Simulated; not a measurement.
## Collinear magnetic orders of Li2MnBr4: cost of one run

PBE with U = 4 eV on Mn d; plane-wave spin-polarised DFT, collinear, default PAW files, self-consistent single point. The cell holds 14 atoms.

The shells start from the occupation matrices of the lowest run so far, in the hope that the orders share one orbital state.

The cell is doubled to 14 atoms to hold this order.

The input, input.yaml:

```yaml
crystal:
  lattice:
    - [-2.760139, 2.760139, 5.488623]
    - [5.520278, -5.520278, 10.977246]
    - [2.760139, 2.760139, -5.488623]
  atoms:
    - { symbol: Li, position: [0.75, 0.125, 0.5] }
    - { symbol: Li, position: [0.75, 0.625, 0.5] }
    - { symbol: Li, position: [0.25, 0.375, 0.5] }
[... 5 atom lines left out ...]
    - { symbol: Br, position: [0.737426, 0.368713, 0.0] }
    - { symbol: Br, position: [0.737426, 0.868713, 0.0] }
    - { symbol: Br, position: [0.0, 0.25, 0.5] }
    - { symbol: Br, position: [0.0, 0.75, 0.5] }
    - { symbol: Br, position: [0.5, 0.0, 0.5] }
    - { symbol: Br, position: [0.5, 0.5, 0.5] }
magnetization:
  spin_polarized: true
kpoints:
  mp_grid: { grid: [8, 4, 8] }
hamiltonian:
  xc: pbe
  hubbard:
    occupation_matrices:
      a2_more:
        matrix:
          - [0.9938, 0.0, 0.0, 0.0, 0.0]
          - [0.0, 0.998, 0.0, 0.0, 0.0]
          - [0.0, 0.0, 0.998, 0.0, 0.0]
          - [0.0, 0.0, 0.0, 0.995, 0.0]
          - [0.0, 0.0, 0.0, 0.0, 0.998]
      a2_less:
        matrix:
          - [0.1195, 0.0, 0.0, 0.0, 0.0]
          - [0.0, 0.023, 0.0, 0.0, 0.0]
          - [0.0, 0.0, 0.023, 0.0, 0.0]
          - [0.0, 0.0, 0.0, 0.0873, 0.0]
          - [0.0, 0.0, 0.0, 0.0, 0.0232]
    sites:
      - { site: 4, l: d, u_eff: 4.0, starting_ns: [{ spin: up, occupation_matrix: a2_more }, { spin: down, occupation_matrix: a2_less }] }
      - { site: 5, l: d, u_eff: 4.0, starting_ns: [{ spin: up, occupation_matrix: a2_less }, { spin: down, occupation_matrix: a2_more }] }
    projectors: ortho-atomic
scf:
  occupations: { method: fermi_dirac, width: 0.1 }
  lower_state_search: "off"
checkpoint:
  write: ground.run
  compress: false
  write_wavefunctions: false
  write_every: 100000
```

Launch:

```console
$ dft run input.yaml --threads 4 --pin off --max-ram 8192MiB --backend cpu --events-out ev --progress --plain --runs-dir out
```

The cutoff in use is 420 eV. For reference, a run of the same kind (14 atoms, 55 k-points, 68 bands, 6,501 plane waves and two spins; 11 SCF cycles) took 39 s and 2.3 GiB on the same hardware.

Q: Estimate wall time and peak memory on 4 threads of Arm Neoverse V1, shared host.

A cutoff of 420 eV is a sphere of radius 10.5 Å⁻¹, so a cell of 335 Å³ holds about V·G³/6π² = 6,537 plane waves. Symmetry cuts the 8×4×8 mesh from 256 to 78 points. The run has 78 k-points, 68 bands, 6,537 plane waves and two spins. Taking the work of a cycle as k-points × spins × bands × plane waves, that is 1.4 times the reference, or 56 s at the reference's 11 cycles. The run needed as many. One copy of the wavefunctions takes 1 GiB at 16 bytes a coefficient, against 0.72 GiB in the reference; grids, projectors and work arrays come on top. Measured: about 60 s, with a peak of 2.9 GiB. The estimate holds within 25 %.

[Logs and program files are shortened in this print: banners, set-up blocks, solver, clock and traceback lines can be left out without a mark of their own.]

[Logs are printed without paths, hosts, clocks, repeated set-up lines and the standing remarks that a program may print on its own settings, such as how far it seeks lower states.]

[Hosts, paths, dates, database ids (printed as entryN), source tags and the programs' standing remarks are cut or masked in the printed files.]

[Where a cell is said to come from a database of computed structures, the database is the Materials Project.]
